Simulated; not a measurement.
# Decaying states in the gap of AgBr

How good a tunnel barrier is AgBr, and along which direction does it leak most?

Program: an electronic-structure code. Level of theory: PBE DFT, plane waves, PAW files, in the first sound run; inputs show where later runs differ. Results are calculated unless marked as measured.

## (1) The structure

Symmetry: F-43m, No. 216, cubic system. Conventional cell: a = 6.240 Å, b = 6.240 Å, c = 6.240 Å, α = 90.00°, β = 90.00°, γ = 90.00°. Nearest to Ag lie 4 Br at 2.70 Å. Br has 4 Ag at 2.70 Å nearest. Farther neighbours and most contacts between anions are not listed.

## (2) The bulk crystal and its band edges

The energy window and the wavevectors of the next steps follow from the band edges, so these are searched first, off the mesh as well.

The input, input.yaml:

```yaml
crystal:
  lattice:
    - [0.0, 3.11989634, 3.11989634]
    - [3.11989634, 0.0, 3.11989634]
    - [3.11989634, 3.11989634, 0.0]
  atoms:
    - { symbol: Ag, position: [0.0, 0.0, 0.0] }
    - { symbol: Br, position: [0.25, 0.25, 0.25] }
kpoints:
  mp_grid: { grid: [6, 6, 6] }
  band_path: { path: [VBM, CBM], npoints: 30 }
scf:
  occupations: { method: fixed }
hamiltonian:
  xc: pbe
output:
  eigenvalues: true
```

Command:

```bash
dft run input.yaml --threads 2 --pin off --max-ram 4096MiB --backend cpu --events-out ev --progress --plain --runs-dir out
```

Numbers of over 12 decimals in the logs are rounded to 6 here.

Output:

```text
Engine: dft, aarch64-unknown-linux-gnu
Pseudopotentials: kind: paw
Pseudopotential: Ag, paw, valence charge 19, recommended cutoff 420 eV (normal), Ag.paw
Pseudopotential: Br, paw, valence charge 7, recommended cutoff 420 eV (normal), Br.paw
Functional definition: PBE
  parameter kappa = 0.804
  parameter beta = 0.066725
  exchange = pbe_x(kappa = kappa, mu = beta*pi^2/3)
  correlation = pbe_c(beta = beta)
Crystal: 2 atoms, lattice volume = 60.737 Å³
Basis set: ecut = 420 eV, 1243 PW (Γ)
Bands: 17, of which v1, the nominal top of the filled ones, is band 13 counted from 1 (12 counted from 0)
Symmetry: 24 space group operations
Space group: F-43m (ITA 216), of the structure as read, at distance tolerance 3.9e-5 Å
k-points: 16 of 216 (time reversal used)
Non-local potential: Ag, projectors of the file, l = 0: 3, l = 1: 2, l = 2: 2, l = 3: 1
Non-local potential: Br, projectors of the file, l = 0: 2, l = 1: 2, l = 2: 2
PAW form: soft (Blöchl's): semilocal exchange-correlation on the pseudo side does not see the compensation charge
PAW one-centre angular grid: Ag, 590 points (default); XC on 64 Gauss nodes
PAW one-centre angular grid: Br, 110 points (default); XC on 64 Gauss nodes
Initial density: superposition of atomic densities (neutral atoms: chi_scale 0, normalization atom), corrected by the library's trained network
Initial wavefunctions: pseudopotential atomic-orbital guess
Functional: x = pbe(κ = 0.804, μ = 0.219515), c = pbe(β = 0.066725)
SCF iter   1: F=—  HF=-10374.435092 eV  |F-HF|=—  |Δ(HF+E_count)|=         —  Δρ=4.67e-4  dr2=1.46e-4  ethr=1.77e-3  ⟨swp⟩=5.1  Hψ=1143  notcnv=0  defer=29
preconditioner: auto → none  [insulator: Δε(μ)=1.092 eV  Ē_g=10.279 eV  n_scr=14 (ndim 8)  ℏωp=20.2 eV  f_vac=0.194  ε∞_Penn≈4.9]
SCF iter   2: F=—  HF=-10374.437504 eV  |F-HF|=—  |Δ(HF+E_count)|=   2.41e-3  Δρ=3.81e-4  dr2=5.97e-5  ethr=5.60e-7  ⟨swp⟩=3.0  Hψ=785  notcnv=0  defer=30
SCF iter   3: F=—  HF=-10374.437584 eV  |F-HF|=—  |Δ(HF+E_count)|=   7.95e-5  Δρ=1.71e-4  dr2=1.48e-5  ethr=2.30e-7  ⟨swp⟩=2.0  Hψ=495  notcnv=0  defer=30
SCF iter   4: F=—  HF=-10374.437612 eV  |F-HF|=—  |Δ(HF+E_count)|=   2.88e-5  Δρ=4.68e-5  dr2=7.74e-7  ethr=5.68e-8  ⟨swp⟩=2.0  Hψ=435  notcnv=0  defer=30
iter 5 did not close the SCF: its close was put off for the readings that it lacked (scf_convergence_deferred on its scf_iter line)
SCF iter   5: F=-10374.437618 eV  HF=-10374.437618 eV  |F-HF|=2.51e-7  |Δ(HF+E_count)|=   5.38e-6  Δρ=8.28e-6  dr2=5.51e-8  ethr=2.98e-9  ⟨swp⟩=2.0  Hψ=416  notcnv=0  defer=30
SCF iter   6: F=-10374.437618 eV  HF=-10374.437618 eV  |F-HF|=1.46e-8  |Δ(HF+E_count)|=   2.88e-7  Δρ=3.58e-6  dr2=5.94e-9  ethr=2.12e-10  ⟨swp⟩=4.8  Hψ=1072  notcnv=0
SCF 1 converged in 6 iterations: F = -10374.437618 eV  dr2 = 5.94e-9
  greatest PAW one-centre occupation: 1.000 electrons in one spin orbital (limit 2), on the Ag atom at site 0 (counted from 0), in its partial waves of l = 0
NSCF: frozen V_eff on 16 k-points
NSCF: frozen V_eff on 14 k-points
[...]
SCF converged after 6 iterations
Free energy (F): -10374.437618 eV
Harris-Foulkes:  -10374.437618 eV  (|F-HF|=1.46e-8)
Internal energy: -10374.437618 eV  (E = F + TS)
E sigma→0 (E₀):  -10374.437618 eV
Fermi energy:    4.978550 eV
--- Per-component energies (eV) ---
  E_band       = -439.587075
  E_kinetic    = 661.286920
  E_local      = -3858.753668  (includes V_loc(G=0)·N_el)
  E_nonlocal   = 153.192094
  E_hartree    = 1684.053939
  E_xc         = -447.426388
  E_vxc        = -335.828665  (∫ρ·V_xc dr)
  E_paw        = -6151.644948  (= ΣΔE_a)
  E_vpaw       = -427.589934  (= ΣTr[D̂ρ^β])
  E_aug_tail   = 0.000313  (compensation charges beyond the density's cutoff)
  E_ewald      = -2415.145881
  E_smearing   = -0.000000  (= −TS)
  E_closure    = 0.000000  (closes the sum)
  Σ components = -10374.437618   (vs F -10374.437618, Δ=0.00e0)
--- Band table (eV; the first three rows and the last of 16) ---
  k-point 0: bands = [... 9 lower, 2.5696, 4.9785, 4.9785, 4.9785, 6.0681, 12.2159, 12.2159, 12.2159]
  k-point 1: bands = [... 9 lower, 2.5652, 4.1861, 4.8328, 4.8328, 6.9624, 11.6493, 12.4580, 12.4580]
  k-point 2: bands = [... 9 lower, 2.5861, 3.1806, 4.5303, 4.5303, 7.9673, 11.4886, 12.6598, 12.6598]
  k-point 15: bands = [... 9 lower, 2.7716, 2.7971, 3.2399, 3.7226, 10.1139, 10.2260, 13.0157, 13.2475]
```

Elapsed: 4.7 s, on 2 threads of Arm Neoverse N1, shared host; peak memory 0.28 GiB.

In the SCF lines HF is the Harris–Foulkes energy and dr2 the Hartree energy of the density residual, in eV; the loop may stop once dr2 is under the threshold and the program's other checks hold. Hψ counts applications of the Hamiltonian.

This step gave:

```
free energy         : -10374.4376 eV
Fermi energy        : 4.979 eV
gap on the k-mesh   : 1.090 eV
gap on path         : 1.090 eV, by band count; negative where bands overlap
direct gap on path  : 1.090 eV
edge places on path : 0, 0 1/A along the path
```

Levels at VBM (eV): -3.95, -3.95, -3.95, -2.41, -2.41, 0.00, 0.00, 0.00, 1.09, 7.24, 7.24, 7.24.

The searched edges give 1.09 eV, as on the mesh.

## (3) Decaying states in the gap

This step: PBE DFT, plane waves, PAW files; complex bands by layer matching along the plane's normal.

The same crystal is laid in a cell whose first two vectors span the (110) plane (indices of the standard conventional cell, whose axes can be ordered otherwise than in the bulk input). At fixed energy and wavevector in the plane the solver finds all kz, real and complex. A few wavevectors are listed, (0, 0) and (0.5, 0) in units of the plane's reciprocal vectors; the slowest state needn't be among them.

The input, input.yaml:

```yaml
crystal:
  lattice:
    - [6.23979268, 0.0, 0.0]
    - [0.0, 4.4121997172, 0.0]
    - [3.11989634, 2.2060998586, 2.2060998586]
  atoms:
    - { symbol: Ag, position: [0.0, 0.0, 0.0] }
    - { symbol: Br, position: [0.75, 0.5, 0.0] }
kpoints:
  mp_grid: { grid: [10, 10, 10] }
scf:
  occupations: { method: fixed }
hamiltonian:
  xc: pbe
output:
  eigenvalues: true
  transmission:
    leads: [[0, 0]]
    kpoints: [[0.0, 0.0], [0.5, 0.0]]
    e_range: [-1.0, 2.09]
    de: 0.05
```

Output:

```text
[...]
Crystal: 2 atoms, lattice volume = 60.737 Å³
Basis set: ecut = 420 eV, 1243 PW (Γ)
Bands: 17, of which v1, the nominal top of the filled ones, is band 13 counted from 1 (12 counted from 0)
Symmetry: 24 space group operations
[...]
k-points: 47 of 1000 (time reversal used)
[...]
SCF iter   1: F=—  HF=-10374.435648 eV  |F-HF|=—  |Δ(HF+E_count)|=         —  Δρ=4.80e-4  dr2=1.62e-4  ethr=1.77e-3  ⟨swp⟩=5.0  Hψ=3334  notcnv=0  defer=91
[...]
SCF iter   6: F=-10374.438276 eV  HF=-10374.438276 eV  |F-HF|=1.33e-8  |Δ(HF+E_count)|=   2.88e-7  Δρ=3.64e-6  dr2=6.05e-9  ethr=2.19e-10  ⟨swp⟩=4.9  Hψ=3162  notcnv=0
SCF 1 converged in 6 iterations: F = -10374.438276 eV  dr2 = 6.05e-9
[...]
transmission: 4 of 8 steps passed
transmission: 8 of 8 steps passed
SCF converged after 6 iterations
Free energy (F): -10374.438276 eV
[...]
Internal energy: -10374.438276 eV  (E = F + TS)
E sigma→0 (E₀):  -10374.438276 eV
Fermi energy:    4.977715 eV
[...]
--- Band table (eV; the first three rows and the last of 47) ---
  k-point 0: bands = [... 9 lower, 2.5691, 4.9777, 4.9777, 4.9777, 6.0677, 12.2156, 12.2156, 12.2156]
  k-point 1: bands = [... 9 lower, 2.5784, 4.2711, 4.6925, 4.8914, 6.9710, 11.6424, 12.4370, 12.4553]
  k-point 2: bands = [... 9 lower, 2.6157, 3.4344, 4.0079, 4.6121, 8.3536, 11.3753, 12.0567, 12.8843]
  k-point 46: bands = [... 9 lower, 2.6174, 2.7020, 4.3663, 4.3663, 8.2458, 11.8834, 12.6153, 12.6153]
--- Transmission ---
  basis      : 247 plane waves across, 4 finite elements along
  points     : 2, as listed
  energies   : 62 from -1.000000 to 2.050000 eV about the Fermi level, 0.050000 eV apart; the leads are filled to 0.544999 eV, and channels, transmission and decay are at 0.550000 eV
  crystal 0  : Ag1Br1, at the sites [0, 0], period 2.2061 Å: whole cells are its period
    offset         : up to 0.0000 Å between an atom of the period and one for which it stands
    channels       : 0.000000e0 a spin
    conductance    : none, the energies end too early or step too widely for 300 K: set another output.transmission.e_range or a lower de, or, where they end at an eighth of basis.ecutwfc, a higher one
    slowest decay  : 0.1245 /Å at (0.0000, 0.0000)
```

The job ended after 95 s (2 threads; peak memory 0.55 GiB; 2.2 min of CPU time).

This step gave:

- free energy: -10374.4383 eV
- Fermi energy: 4.978 eV
- level to which the leads are filled: 0.5450 eV from the Fermi level
- decay constant at the filling level, zone centre: 0.1245 Å⁻¹
- decay constant at the filling level, slowest listed point: 0.1245 Å⁻¹

K parallel (0, 0); values up to 1.5 1/Å, a degenerate pair printed once or twice; energies at which all values exceed this have no row. The Im kz of the slowest decaying states by energy, zero at the highest filled level on the SCF mesh:

```csv
energy (eV),decay 1 (Å⁻¹),decay 2 (Å⁻¹),decay 3 (Å⁻¹),decay 4 (Å⁻¹)
-1.000,0.325,0.656,0.715,0.814
-0.800,0.344,0.653,0.818,0.858
-0.600,0.358,0.649,0.816,1.06
-0.400,0.369,0.643,0.807,1.07
-0.200,0.378,0.636,0.790,1.09
0.000,0.00201,0.0021,0.00609,0.384
0.200,0.0987,0.236,0.389,0.497
0.400,0.121,0.337,0.392,0.599
0.600,0.123,0.394,0.426,0.572
0.800,0.108,0.394,0.524,0.766
1.000,0.0667,0.393,0.546,0.808
1.200,0.390,0.567,0.847,1.12
1.400,0.387,0.586,0.886,1.09
1.600,0.382,0.607,0.928,1.04
1.800,0.376,0.629,0.979,0.980
2.000,0.369,0.655,0.906,1.05
```

K parallel (0, 0). Re kz of states that move upwards against energy, zero at the highest filled level on the SCF mesh:

```csv
energy (eV),channel 1 (Å⁻¹),channel 2 (Å⁻¹),channel 3 (Å⁻¹)
-1.00,-0.963,-0.582,-0.378
-0.90,-0.905,-0.542,-0.346
-0.80,-0.847,-0.503,-0.314
-0.70,-0.788,-0.464,-0.283
-0.60,-0.728,-0.424,-0.252
-0.45,-0.630,-0.362,-0.205
-0.35,-0.558,-0.317,-0.173
-0.25,-0.474,-0.266,-0.140
-0.15,-0.372,-0.205,-0.104
-0.05,-0.218,-0.118,-0.0568
0.00,-,-,-
0.05,-,-,-
0.15,-,-,-
0.25,-,-,-
0.35,-,-,-
0.45,-,-,-
0.60,-,-,-
0.70,-,-,-
0.80,-,-,-
0.90,-,-,-
1.00,-,-,-
1.10,0.0233,-,-
1.20,0.0800,-,-
1.30,0.114,-,-
1.40,0.144,-,-
1.50,0.170,-,-
1.65,0.207,-,-
1.75,0.230,-,-
1.85,0.253,-,-
1.95,0.275,-,-
2.05,0.297,-,-
```

K parallel (0.5, 0); values up to 1.5 1/Å, a degenerate pair printed once or twice; energies at which all values exceed this have no row. The Im kz of the slowest decaying states by energy, zero at the highest filled level on the SCF mesh:

```csv
energy (eV),decay 1 (Å⁻¹),decay 2 (Å⁻¹),decay 3 (Å⁻¹),decay 4 (Å⁻¹)
-1.000,0.0958,0.479,0.532,0.728
-0.800,0.105,0.329,0.422,0.674
-0.600,0.0877,0.0878,0.144,0.579
-0.400,0.424,0.482,0.519,1.04
-0.200,0.376,0.596,0.653,0.653
0.000,0.370,0.658,0.736,1.06
0.200,0.371,0.704,0.794,1.08
0.400,0.373,0.742,0.835,1.10
0.600,0.375,0.776,0.864,1.12
0.800,0.375,0.806,0.884,1.14
1.000,0.373,0.705,0.898,0.898
1.200,0.370,0.655,0.905,1.04
1.400,0.365,0.619,0.909,1.08
1.600,0.358,0.589,0.910,1.06
1.800,0.348,0.559,0.908,1.01
2.000,0.336,0.529,0.905,0.970
```

At the listed wavevectors the last open channel is at -0.05 eV and the next at +1.10 eV on the grid. At +0.55 eV, the grid energy nearest the filling level (the middle of the gap on the SCF mesh), the slowest state at the listed wavevectors decays with κ = 0.124 Å⁻¹, its amplitude falling by e over 8.0 Å. Through 1 nm of this crystal that state's transmission falls by exp(−2 × 0.124 Å⁻¹ × 10 Å) = 0.083.

## (4) Decay over the two-dimensional zone

The listed points could miss the slowest state, so one energy near mid-gap is solved on a mesh of 12×12.

input.yaml, the sections that differ from step 3:

```yaml
output:
  eigenvalues: true
  transmission: { leads: [[0, 0]], kmesh: [12, 12], e_range: [0.54, 0.55], de: 0.05 }
# crystal, kpoints, scf, hamiltonian: as in step 3
```

Output:

```text
[...]
Crystal: 2 atoms, lattice volume = 60.737 Å³
Basis set: ecut = 420 eV, 1243 PW (Γ)
Bands: 17, of which v1, the nominal top of the filled ones, is band 13 counted from 1 (12 counted from 0)
Symmetry: 24 space group operations
[...]
k-points: 47 of 1000 (time reversal used)
[...]
SCF iter   1: F=—  HF=-10374.435648 eV  |F-HF|=—  |Δ(HF+E_count)|=         —  Δρ=4.80e-4  dr2=1.62e-4  ethr=1.77e-3  ⟨swp⟩=5.0  Hψ=3334  notcnv=0  defer=91
[...]
SCF iter   6: F=-10374.438276 eV  HF=-10374.438276 eV  |F-HF|=1.33e-8  |Δ(HF+E_count)|=   2.88e-7  Δρ=3.64e-6  dr2=6.05e-9  ethr=2.19e-10  ⟨swp⟩=4.9  Hψ=3162  notcnv=0
SCF 1 converged in 6 iterations: F = -10374.438276 eV  dr2 = 6.05e-9
[...]
transmission: 24 of 196 steps passed
transmission: 40 of 196 steps passed
[...]
transmission: 196 of 196 steps passed
SCF converged after 6 iterations
Free energy (F): -10374.438276 eV
[...]
Internal energy: -10374.438276 eV  (E = F + TS)
E sigma→0 (E₀):  -10374.438276 eV
Fermi energy:    4.977715 eV
[...]
--- Band table (eV; the first three rows and the last of 47) ---
  k-point 0: bands = [... 9 lower, 2.5691, 4.9777, 4.9777, 4.9777, 6.0677, 12.2156, 12.2156, 12.2156]
  k-point 1: bands = [... 9 lower, 2.5784, 4.2711, 4.6925, 4.8914, 6.9710, 11.6424, 12.4370, 12.4553]
  k-point 2: bands = [... 9 lower, 2.6157, 3.4344, 4.0079, 4.6121, 8.3536, 11.3753, 12.0567, 12.8843]
  k-point 46: bands = [... 9 lower, 2.6174, 2.7020, 4.3663, 4.3663, 8.2458, 11.8834, 12.6153, 12.6153]
--- Transmission ---
  basis      : 247 plane waves across, 4 finite elements along
  points     : 49, standing for a mesh of 12 x 12
  energies   : 1 from 0.540000 to 0.540000 eV about the Fermi level; the leads are filled to 0.544999 eV, and channels, transmission and decay are at 0.540000 eV
  crystal 0  : Ag1Br1, at the sites [0, 0], period 2.2061 Å: whole cells are its period
[...]
channels       : 0.000000e0 a spin
    conductance    : none, crystal 0 has no channel at the energies, or these end too early or step too widely for 300 K: set another output.transmission.e_range or a lower de, or, where they end at an eighth of basis.ecutwfc, a higher one
    slowest decay  : 0.1246 /Å at (0.0000, 0.0000)
```

Run time: 83 s. Hardware: 2 threads; peak memory 0.49 GiB.

Numbers from this step:

```
least decay constant on the mesh : 0.1246 Å⁻¹
```

Slowest decay constant (1/Å; 0 where a channel is open) over k1 and k2. At 0.5400 eV from the Fermi level.

Values, 12 rows by 12 columns:
```
0.302 0.289 0.285 0.288 0.292 0.296 0.297 0.296 0.292 0.288 0.285 0.289
0.326 0.300 0.279 0.267 0.264 0.264 0.265 0.264 0.264 0.267 0.279 0.300
0.357 0.330 0.293 0.260 0.241 0.234 0.232 0.234 0.241 0.260 0.293 0.330
0.376 0.363 0.331 0.276 0.229 0.204 0.197 0.204 0.229 0.276 0.331 0.363
0.377 0.372 0.361 0.318 0.233 0.174 0.155 0.174 0.233 0.318 0.361 0.372
0.374 0.370 0.363 0.340 0.242 0.155 0.125 0.155 0.242 0.340 0.363 0.370
0.377 0.372 0.361 0.318 0.233 0.174 0.155 0.174 0.233 0.318 0.361 0.372
0.376 0.363 0.331 0.276 0.229 0.204 0.197 0.204 0.229 0.276 0.331 0.363
0.357 0.330 0.293 0.260 0.241 0.234 0.232 0.234 0.241 0.260 0.293 0.330
0.326 0.300 0.279 0.267 0.264 0.264 0.265 0.264 0.264 0.267 0.279 0.300
0.302 0.289 0.285 0.288 0.292 0.296 0.297 0.296 0.292 0.288 0.285 0.289
0.293 0.297 0.306 0.315 0.322 0.326 0.328 0.326 0.322 0.315 0.306 0.297
```
Columns: k1 (b1) from -0.5 to 0.417; rows upwards: k2 (b2) from -0.5 to 0.417.

The least value on the mesh is 0.125 Å⁻¹ at +0.54 eV. At that energy the listed points give about 0.125 Å⁻¹ by interpolation, so the mesh holds no clearly slower state.

[end of part 1 of 2]

[Logs are printed without paths, hosts, clocks, repeated set-up lines and the standing remarks that a program may print on its own settings, such as how far it seeks lower states.]

[Hosts, paths, dates, database ids (printed as entryN), source tags and the programs' standing remarks are cut or masked in the printed files.]
